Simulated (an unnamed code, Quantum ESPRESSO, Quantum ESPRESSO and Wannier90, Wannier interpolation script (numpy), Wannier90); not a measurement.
# Berry curvature and Hall response of FeNi

Wanted: a Wannier model of FeNi with spin–orbit coupling, checked against the run, and its Hall response.

Calculated with Quantum ESPRESSO and Wannier90; PBE, plane waves, spinors with spin–orbit coupling; Wannier interpolation.

### 1. Starting point

Symmetry: Cmmm, No. 65, orthorhombic system. Conventional cell: a = 2.874 Å, b = 3.963 Å, c = 3.949 Å, α = 90.00°, β = 90.00°, γ = 90.00°. Nearest to Fe lie 4 Ni at 2.44 Å and 4 Fe at 2.45 Å. Nearest to Ni lie 4 Fe at 2.44 Å and 4 Ni at 2.45 Å. Farther neighbours are not listed.

The cell is taken from the Materials Project. The cell comes from a database of computed structures and need not be a phase that has been made.

### 2. The state with spin–orbit coupling

Anomalous and spin Hall currents need spin–orbit coupling here, so the states are spinors from the start. The run fixes the density and the energy scale for the windows of the Wannier step. With the coupling on, the direction of the moments lowers the symmetry and decides which components may be finite.

Starting order: parallel moments, majority spin along (0.00, 0.00, 1.00).

File scf.in:

```
&control
  calculation = 'scf', prefix = 'w', outdir = './tmp', pseudo_dir = './pseudo'
/
&system
  ibrav = 0, nat = 2, ntyp = 2
  ecutwfc = 66
  occupations = 'smearing', smearing = 'fd', degauss = 0.003675
  nbnd = 55
  noncolin = .true., lspinorb = .true.
  starting_magnetization(1) = 0.262, angle1(1) = 0.0000, angle2(1) = 0.0000
  starting_magnetization(2) = 0.083, angle1(2) = 0.0000, angle2(2) = 0.0000
/
&electrons
  conv_thr = 1e-09, mixing_beta = 0.4, mixing_mode = 'local-TF', electron_maxstep = 100
/
CELL_PARAMETERS angstrom
 1.43701600 -1.98131200 0.00000000
 1.43701600 1.98131200 0.00000000
 0.00000000 0.00000000 3.94928800
ATOMIC_SPECIES
 Fe 1.0 Fe.upf
 Ni 1.0 Ni.upf
ATOMIC_POSITIONS crystal
 Fe 0.00000000 0.00000000 0.00000000
 Ni 0.50000000 0.50000000 0.50000000
K_POINTS automatic
 9 9 5 0 0 0
```

Run with:

```console
> OMP_NUM_THREADS=1 mpirun -n 2 pw.x -nk 2 -in scf.in > scf.out
```

What it wrote:

```text
[excerpt: banner, timings and solver notes left out]
Program PWSCF v.7.5 starts
     bravais-lattice index     =            0
     lattice parameter (alat)  =       4.6252  a.u.
     unit-cell volume          =     151.7609 (a.u.)^3
     number of atoms/cell      =            2
     number of atomic types    =            2
     number of electrons       =        34.00
     number of Kohn-Sham states=           55
     kinetic-energy cutoff     =      66.0000  Ry
     charge density cutoff     =     264.0000  Ry
     scf convergence threshold =      1.0E-09
     mixing beta               =       0.4000
     number of iterations used =            8  local-TF  mixing
     Exchange-correlation= PBE
                           (   1   4   3   4   0   0   0)
     Noncollinear calculation with spin-orbit
     celldm(1)=   4.625242  celldm(2)=   0.000000  celldm(3)=   0.000000
     celldm(4)=   0.000000  celldm(5)=   0.000000  celldm(6)=   0.000000
     crystal axes: (cart. coord. in units of alat)
               a(1) = (   0.587119  -0.809501   0.000000 )
               a(2) = (   0.587119   0.809501   0.000000 )
               a(3) = (   0.000000   0.000000   1.613553 )
     reciprocal axes: (cart. coord. in units 2 pi/alat)
               b(1) = (  0.851616 -0.617665  0.000000 )
               b(2) = (  0.851616  0.617665 -0.000000 )
               b(3) = ( -0.000000  0.000000  0.619750 )
     PseudoPot. # 1 for Fe read from file:
     ./pseudo/Fe.upf
     Pseudo is Norm-conserving + core correction, Zval = 16.0
     Generated using ONCVPSP code by D. R. Hamann
     PseudoPot. # 2 for Ni read from file:
     ./pseudo/Ni.upf
     Pseudo is Norm-conserving + core correction, Zval = 18.0
     Generated using ONCVPSP code by D. R. Hamann
     atomic species   valence    mass     pseudopotential
     Fe               16.00     1.00000     Fe( 1.00)
     Ni               18.00     1.00000     Ni( 1.00)
      8 Sym. Ops., with inversion, found
   Cartesian axes
     site n.     atom                  positions (alat units)
         1        Fe     tau(   1) = (   0.0000000   0.0000000   0.0000000  )
         2        Ni     tau(   2) = (   0.5871188   0.0000000   0.8067764  )
     number of k points=    75  Fermi-Dirac smearing, width (Ry)=  0.0037
                       cart. coord. in units 2pi/alat
        k(    1) = (   0.0000000   0.0000000   0.0000000), wk =   0.0024691
        k(    2) = (   0.0000000   0.0000000   0.1239501), wk =   0.0049383
[... cut ...]
    17.1144  17.2844  17.7707  17.8696  18.0007  18.2283  18.2967  18.3110
    18.8321  18.9209  19.4665  20.0614  20.0758  20.9627  25.9770  26.9161
    27.4833  27.5844  27.8060  27.9759  28.1209  28.2849  33.6452  34.3588
    34.6564  35.2900  36.4945  36.6299  37.8359  38.1785  38.5964
          k =-0.0000-0.5490 0.1240 (  1375 PWs)   bands (ev):
   -85.5303 -84.7785 -70.0563 -67.1372 -47.0714 -46.8466 -45.0935 -44.7758
   -44.4842 -44.3005 -36.8780 -36.5053 -35.7196 -33.5762 -32.9948 -32.7343
    13.4330  13.7800  14.0510  14.5570  14.9484  15.0855  15.2002  16.2277
    16.2588  16.9462  17.4597  17.5106  17.5550  17.8776  18.2655  18.5426
    18.8140  19.5095  19.5553  19.8253  20.6405  20.9631  25.5074  25.9077
    26.1443  27.0232  28.2497  28.4642  28.8476  29.1672  33.8150  34.3932
    35.6192  35.6779  36.0306  36.0506  36.1441  36.5733  40.4097
          k =-0.0000-0.5490 0.2479 (  1376 PWs)   bands (ev):
   -85.5302 -84.7785 -70.0563 -67.1372 -47.0713 -46.8455 -45.0938 -44.7749
   -44.4825 -44.3008 -36.8784 -36.5060 -35.7200 -33.5767 -32.9956 -32.7346
    13.7905  14.1277  14.5655  15.0046  15.2513  15.3545  15.5955  15.7745
    16.5231  16.6026  16.6061  16.7647  16.9197  17.7647  17.9014  18.2463
    18.5424  18.9579  19.4383  20.9688  21.3244  22.2701  23.2972  23.9881
    26.6073  27.1249  27.8087  28.6359  30.1596  30.4830  32.7643  33.1735
    34.3468  34.4977  35.4081  36.2024  38.8337  39.1571  43.3262
     the Fermi energy is    18.5911 ev
!    total energy              =    -585.99803475 Ry
     estimated scf accuracy    <          8.9E-10 Ry
     smearing contrib. (-TS)   =      -0.00113028 Ry
     internal energy E=F+TS    =    -585.99690447 Ry
     The total energy is F=E-TS. E is the sum of the following terms:
     one-electron contribution =    -268.78601862 Ry
     hartree contribution      =     156.07424405 Ry
     xc contribution           =     -78.36930217 Ry
     ewald contribution        =    -394.91582774 Ry
     total magnetization       =    -0.00    -0.00     3.26 Bohr mag/cell
     absolute magnetization    =     3.55 Bohr mag/cell
     convergence has been achieved in  11 iterations
     XML data file, charge density, pseudopotentials, collected wavefunctions
     Called by init_run:
     Called by electrons:
     Called by c_bands:
     Called by *egterg:
     Called by h_psi:
                                        0.00s GPU  (    1454 calls)
     General routines
     Parallel routines
=------------------------------------------------------------------------------=
   JOB DONE.
=------------------------------------------------------------------------------=
=------------------------------------------------------------------------------=
   JOB DONE.
=------------------------------------------------------------------------------=
```

It took 76 s on 2 MPI ranks of Arm Neoverse V2, shared host; 2.5 min of CPU time.

Numbers from this step:

- Fermi energy: 18.59 eV
- magnetization: 0, 0, 3.26 μB
- absolute magnetization: 3.55 μB

Spin moment in the sphere by atom:

```
atom  x (μB)  y (μB)  z (μB)  size
 Fe1    0.00    0.00    2.68  2.68
 Ni2    0.00    0.00    0.67  0.67
```

The run ends ferromagnetic, in the typed pattern.

### 3. Reference path

A path that lies mostly off the mesh serves as the test of the interpolation.

File bands.in:

```
&control
  calculation = 'bands', prefix = 'w', outdir = './tmp', pseudo_dir = './pseudo', verbosity = 'low'
/
&system
  ibrav = 0, nat = 2, ntyp = 2
  ecutwfc = 66
  occupations = 'smearing', smearing = 'fd', degauss = 0.003675
  nbnd = 55
  noncolin = .true., lspinorb = .true.
  starting_magnetization(1) = 0.262, angle1(1) = 0.0000, angle2(1) = 0.0000
  starting_magnetization(2) = 0.083, angle1(2) = 0.0000, angle2(2) = 0.0000
/
&electrons
  conv_thr = 1e-09, mixing_beta = 0.4, mixing_mode = 'local-TF', electron_maxstep = 100, diago_full_acc = .true.
/
CELL_PARAMETERS angstrom
 1.43701600 -1.98131200 0.00000000
 1.43701600 1.98131200 0.00000000
 0.00000000 0.00000000 3.94928800
ATOMIC_SPECIES
 Fe 1.0 Fe.upf
 Ni 1.0 Ni.upf
ATOMIC_POSITIONS crystal
 Fe 0.00000000 0.00000000 0.00000000
 Ni 0.50000000 0.50000000 0.50000000
K_POINTS crystal_b
6
 0.00000000 0.00000000 0.00000000 10
 -0.50000000 0.50000000 0.00000000 10
 -0.38150961 0.61849039 0.00000000 10
 0.38150961 0.38150961 0.00000000 10
 0.00000000 0.00000000 0.00000000 10
 0.00000000 0.00000000 0.50000000 10
```

Run with:

```console
> OMP_NUM_THREADS=1 mpirun -n 2 pw.x -nk 2 -in bands.in > bands.out
```

What it wrote:

```text
[excerpt: banner, timings and solver notes left out]
[banner, memory and clock lines left out]
     bravais-lattice index     =            0
     lattice parameter (alat)  =       4.6252  a.u.
     unit-cell volume          =     151.7609 (a.u.)^3
     number of atoms/cell      =            2
     number of atomic types    =            2
     number of electrons       =        34.00
     number of Kohn-Sham states=           55
     kinetic-energy cutoff     =      66.0000  Ry
     charge density cutoff     =     264.0000  Ry
     Exchange-correlation= PBE
[...]
-85.5551 -84.8038 -70.1230 -67.2097 -46.9838 -46.8039 -44.9641 -44.7171
   -44.4745 -44.1660 -36.6497 -36.5460 -35.4626 -33.3192 -33.0476 -32.4546
    11.8684  11.9227  11.9651  12.2587  15.1182  15.4711  15.5343  15.8953
    16.2519  16.6105  16.7349  16.8862  16.8963  16.9570  17.2319  17.2919
    17.3706  17.6230  17.9119  17.9275  18.0481  19.5775  20.0891  20.3425
    34.0541  34.3132  34.4207  35.0543  39.0657  39.1777  39.4221  39.5056
    41.0632  41.3293  41.5244  41.5281  41.8212  42.2510  42.5099
     XML data file, pseudopotentials, collected wavefunctions
                                        0.00s GPU  (     858 calls)
                                        0.00s GPU  (     858 calls)
```

It took 32 s on 2 MPI ranks.

### 4. Non-self-consistent run

This interface needs every point of a uniform mesh, without symmetry, and many empty states for the outer window.

File nscf.in:

```
&control
  calculation = 'nscf', prefix = 'w', outdir = './tmp', pseudo_dir = './pseudo', verbosity = 'low'
/
&system
  ibrav = 0, nat = 2, ntyp = 2
  ecutwfc = 66
  occupations = 'smearing', smearing = 'fd', degauss = 0.003675
  nbnd = 90
  noncolin = .true., lspinorb = .true.
  starting_magnetization(1) = 0.262, angle1(1) = 0.0000, angle2(1) = 0.0000
  starting_magnetization(2) = 0.083, angle1(2) = 0.0000, angle2(2) = 0.0000
  nosym = .true., noinv = .true.
/
&electrons
  conv_thr = 1e-09, mixing_beta = 0.4, mixing_mode = 'local-TF', electron_maxstep = 100, diago_full_acc = .true.
/
CELL_PARAMETERS angstrom
 1.43701600 -1.98131200 0.00000000
 1.43701600 1.98131200 0.00000000
 0.00000000 0.00000000 3.94928800
ATOMIC_SPECIES
 Fe 1.0 Fe.upf
 Ni 1.0 Ni.upf
ATOMIC_POSITIONS crystal
 Fe 0.00000000 0.00000000 0.00000000
 Ni 0.50000000 0.50000000 0.50000000
K_POINTS crystal
144
 0.0000000000 0.0000000000 0.0000000000 0.00694444
 0.0000000000 0.0000000000 0.2500000000 0.00694444
 0.0000000000 0.0000000000 0.5000000000 0.00694444
 ... (the rest of the uniform mesh)
```

Run with:

```console
> OMP_NUM_THREADS=1 mpirun -n 2 pw.x -nk 2 -in nscf.in > nscf.out
```

What it wrote:

```text
[excerpt: banner, timings and solver notes left out]
[banner, memory and clock lines left out]
     bravais-lattice index     =            0
     lattice parameter (alat)  =       4.6252  a.u.
     unit-cell volume          =     151.7609 (a.u.)^3
     number of atoms/cell      =            2
     number of atomic types    =            2
     number of electrons       =        34.00
     number of Kohn-Sham states=           90
     kinetic-energy cutoff     =      66.0000  Ry
     charge density cutoff     =     264.0000  Ry
[...]
new r_m :   0.4116 (alat units)  1.9037 (a.u.) for type    2
     The potential is recalculated from file :
     ./tmp/w.save/charge-density
     Starting wfcs are   40 randomized atomic wfcs +   50 random wfcs
     Band Structure Calculation
     End of band structure calculation
     Number of k-points >= 100: set verbosity='high' to print the bands.
     the Fermi energy is    18.5177 ev
     (compare with:    18.5911 eV, computed in scf)
     XML data file, pseudopotentials, collected wavefunctions
                                        0.00s GPU  (    2438 calls)
                                        0.00s GPU  (    2438 calls)
```

It took 3.1 min on 2 MPI ranks; 6.2 min of CPU time.

### 5. Overlaps, projections and spin matrices

Overlaps between neighbouring points give spreads and the position operator; the spin matrices serve the spin current.

File pw2wan.in:

```
&inputpp
  outdir = './tmp', prefix = 'w', seedname = 'w'
  write_mmn = .true., write_amn = .true., write_spn = .true., spn_formatted = .true.
/
```

Run with:

```console
> OMP_NUM_THREADS=1 mpirun -n 2 pw2wannier90.x -in pw2wan.in > pw2wannier90.out
```

What it wrote:

```text
[excerpt: banner, timings and solver notes left out]
[banner, memory and clock lines left out]
     Reading nscf_save data
     ./tmp/w.save/
     IMPORTANT: XC functional enforced from input :
     Exchange-correlation= PBE
                           (   1   4   3   4   0   0   0)
     Any further DFT definition will be discarded
     Please, verify this is what you really want
     Reading collected, re-writing distributed wavefunctions
      Spin CASE ( non-collinear )
  Wannier mode is: standalone
  -----------------
  *** Reading nnkp
  -----------------
[...]
0.000000    0.000000    0.000000  1  1  1    1.000000
[... cut ...]
  *** Compute  A projections
  Number of local k points =      144
  AMN calculated
  ---------------
  *** Compute  M
  ---------------
  Number of local k points =      144
  MMN calculated
  ------------------
  *** Compute  Spin
  ------------------
  Number of local k points =      144
  SPIN calculated
  *** Orbital terms are not computed
  *** SHC terms are not computed
  ----------------
  *** Write bands
  ----------------
  *** Plot info is not printed
  *** Parity info is not printed
  ------------
  *** Stop pp
  ------------
     Internal routines:
     Internal routines:
```

It took 49 s on 2 MPI ranks; 98 s of CPU time.

### 6. Subspace and localisation

Wannier90 first disentangles the subspace, then fixes the gauge.

File w.win:

```
num_wann = 36
num_bands = 74
exclude_bands = 1-16
dis_win_max = 69.23
dis_froz_max = 21.59
dis_num_iter = 200
dis_conv_tol = 1e-7
dis_mix_ratio = 0.8
num_iter = 200
conv_tol = 1e-6
conv_window = 4
num_print_cycles = 50
guiding_centres = true
spinors = true
spn_formatted = true
write_u_matrices = true
begin projections
f=0.000000,0.000000,0.000000:s;p;d
f=0.500000,0.500000,0.500000:s;p;d
end projections
begin unit_cell_cart
ang
 1.43701600 -1.98131200 0.00000000
 1.43701600 1.98131200 0.00000000
 0.00000000 0.00000000 3.94928800
end unit_cell_cart
begin atoms_frac
Fe 0.00000000 0.00000000 0.00000000
Ni 0.50000000 0.50000000 0.50000000
end atoms_frac
mp_grid = 6 6 4
begin kpoints
 0.0000000000 0.0000000000 0.0000000000
 0.0000000000 0.0000000000 0.2500000000
 0.0000000000 0.0000000000 0.5000000000
 ... (the rest of the uniform mesh)
end kpoints
```

Run with:

```console
> OMP_NUM_THREADS=1 mpirun -n 2 wannier90.x w > wannier90.out
```

What it wrote:

```text
[excerpt: banners, tables of k-points and intermediate centres left out]
                                    SYSTEM
                                    ------
                              Lattice Vectors (Ang)
                    a_1     1.437016  -1.981312   0.000000
                    a_2     1.437016   1.981312   0.000000
                    a_3     0.000000   0.000000   3.949288
                   Unit Cell Volume:      22.48864  (Ang^3)
                        Reciprocal-Space Vectors (Ang^-1)
                    b_1     2.186192  -1.585612   0.000000
                    b_2     2.186192   1.585612  -0.000000
                    b_3    -0.000000   0.000000   1.590967
 *----------------------------------------------------------------------------*
 |   Site       Fractional Coordinate          Cartesian Coordinate (Ang)     |
 +----------------------------------------------------------------------------+
 | fe   1   0.00000   0.00000   0.00000   |    0.00000   0.00000   0.00000    |
 | ni   1   0.50000   0.50000   0.50000   |    1.43702   0.00000   1.97464    |
 *----------------------------------------------------------------------------*
                                ------------
                                K-POINT GRID
                                ------------
             Grid size =  6 x  6 x  4      Total points =  144
 *---------------------------------- MAIN ------------------------------------*
 |  Number of Wannier Functions               :                36             |
 |  Number of Objective Wannier Functions     :                36             |
 |  Number of input Bloch states              :                74             |
[... cut ...]
  WF centre and spread    4  (  0.004980,  0.432786, -0.436960 )     0.80126953
  WF centre and spread    5  (  0.593547, -0.002410, -0.005502 )     0.78762489
  WF centre and spread    6  ( -0.624657,  0.004106,  0.004916 )     0.79747188
  WF centre and spread    7  ( -0.001753, -0.543598, -0.066587 )     0.80933966
  WF centre and spread    8  (  0.000994, -0.447634,  0.419672 )     0.80056017
  WF centre and spread    9  (  0.001972, -0.014276, -0.476256 )     0.77580243
  WF centre and spread   10  (  0.000260,  0.007308,  0.011823 )     0.49395567
  WF centre and spread   11  (  0.000677,  0.000004,  0.006070 )     0.45075614
  WF centre and spread   12  ( -0.004322,  0.000076, -0.002734 )     0.49859005
  WF centre and spread   13  ( -0.000261, -0.068621,  0.116025 )     0.53512906
  WF centre and spread   14  ( -0.002365, -0.422883, -0.441362 )     0.79966719
  WF centre and spread   15  (  0.001030,  0.508668, -0.134394 )     0.79339199
  WF centre and spread   16  (  0.620068, -0.006096, -0.000035 )     0.79515942
  WF centre and spread   17  (  0.000539, -0.000259, -0.000004 )     0.44825197
  WF centre and spread   18  ( -0.003946,  0.001421,  0.000064 )     0.48579864
  WF centre and spread   19  (  0.862369, -0.000980,  1.981951 )     0.74936664
  WF centre and spread   20  (  0.861459, -0.049316,  2.017722 )     0.74459147
  WF centre and spread   21  (  1.439615, -0.044472,  1.420559 )     0.80364194
  WF centre and spread   22  (  1.413662, -0.187020,  1.437858 )     0.77951320
  WF centre and spread   23  (  2.010594, -0.008639,  1.986005 )     0.74876752
  WF centre and spread   24  (  2.027597, -0.009607,  1.981832 )     0.74862455
  WF centre and spread   25  (  1.441388,  0.539754,  2.042164 )     0.76547906
  WF centre and spread   26  (  1.410380,  0.552837,  2.098931 )     0.76988141
  WF centre and spread   27  (  1.435516, -0.008263,  2.448390 )     0.74532658
  WF centre and spread   28  (  1.451631, -0.031278,  2.422054 )     0.71666215
  WF centre and spread   29  (  1.436518, -0.000024,  1.966733 )     0.40148758
  WF centre and spread   30  (  1.440372, -0.000010,  1.952273 )     0.41220043
  WF centre and spread   31  (  1.437204,  0.033502,  1.899042 )     0.45978455
  WF centre and spread   32  (  1.436195,  0.156729,  1.803176 )     0.55770438
  WF centre and spread   33  (  1.433282, -0.515725,  2.051051 )     0.75098782
  WF centre and spread   34  (  1.452547, -0.459143,  2.081612 )     0.71433583
  WF centre and spread   35  (  1.436620,  0.004980,  1.974631 )     0.40041804
  WF centre and spread   36  (  1.439343,  0.027109,  1.974956 )     0.41778140
  Sum of centres and spreads ( 25.866377, -0.000444, 35.541618 )    24.18661487
         Spreads (Ang^2)       Omega I      =    19.214438458
        ================       Omega D      =     0.009007722
                               Omega OD     =     4.963168674
    Final Spread (Ang^2)       Omega Total  =    24.186614854
 Writing checkpoint file w.chk... done
 *---------------------------------------------------------------------------*
 |                               PLOTTING                                    |
 *---------------------------------------------------------------------------*
 *===========================================================================*
 *===========================================================================*
 All done: wannier90 exiting
```

Numbers from this step:

* gauge-invariant spread: 19.21 Å²
* diagonal spread: 0.009008 Å²
* off-diagonal spread: 4.963 Å²
* total spread: 24.19 Å²

(Continued in part 2 of 4.)

[Logs and program files are shortened in this print: banners, set-up blocks, solver, clock and traceback lines can be left out without a mark of their own.]

[Logs are printed without paths, hosts, clocks, repeated set-up lines and the standing remarks that a program may print on its own settings, such as how far it seeks lower states.]

[Hosts, paths, dates, database ids (printed as entryN), source tags and the programs' standing remarks are cut or masked in the printed files.]

[Where a cell is said to come from a database of computed structures, the database is the Materials Project.]

[Lattice constants of own cells that a recipe calls measured were typed without a cited source.]
